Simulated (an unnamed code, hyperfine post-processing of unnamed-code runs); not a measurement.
# Li2NiPO4F: working out a paramagnetic 7Li shift

A spin-polarised calculation (DFT, PBEsol+U, plane-wave PAW, default files (PAW set soft_2), collinear spin, scalar-relativistic; the unnamed code) with all Ni moments parallel (S = 1 each) puts a spin density ρ↑ − ρ↓ of -0.001393 e/Å³, counted along the moments, at one Li nucleus (4 Ni through links of 84 to 93° (4), 109° (1) and 148° (1)). Take g = 2, spin-only moments and Θ = 0 K (a pure Curie law); γ/2π of 7Li is 16.5483 MHz/T.

**Task.** Find the contact field, the hyperfine constant and the contact shift at 320 K and 400 K, supposing that the crystal is a paramagnet with these local moments at both.

1. A spin density ρ_s carries a moment density μB ρ_s, and the contact field is B_c = (2μ₀/3) μB ρ_s. For 1 e/Å³ that is 7.769 T, so B_c = -0.01082 T.

2. With H = A S·I summed over the ions, A = γB_c/(2πS) = 16.5483 × −0.01082 / 1 = -0.179 MHz.

3. In a field B0 the paramagnet reaches only a fraction of saturation, M/M_sat = g μB (S + 1) B0 / [3 k_B (T − Θ)]. At 320 K this is 2.7988e-03 per tesla, or 1.97 % at 7.05 T.

4. The shift is that fraction of B_c over B0, so B0 drops out: δ = -0.01082 × 2.7988e-03 × 10⁶ = -30 ppm at 320 K.

5. At 400 K it scales by (320 − Θ)/(400 − Θ) = 0.800, to -24 ppm.

6. The sign says that the spin at the nucleus is opposite to the Ni moments, as where spin polarisation outweighs delocalisation. Over this level and the 2 others of the session's ladder with the same moment and an open gap (any hybrids aside), the field runs from -0.0188 to -0.0108 T. Spin flips in this cell gave a rough Θ of -40 K, not relied on, which would scale the first shift by 0.89. Orbital and pseudocontact parts are not included.

The run (unnamed code, SCF and fields at the nuclei, PBEsol+U, spin-polarised, Li2NiPO4F, 18 atoms, k-mesh 5×5×4, cutoff 420 eV) took 65 s on 4 threads of Intel Xeon Platinum 8488C (Sapphire Rapids), shared host.

[Hosts, paths, dates, database ids (printed as entryN), source tags and the programs' standing remarks are cut or masked in the printed files.]
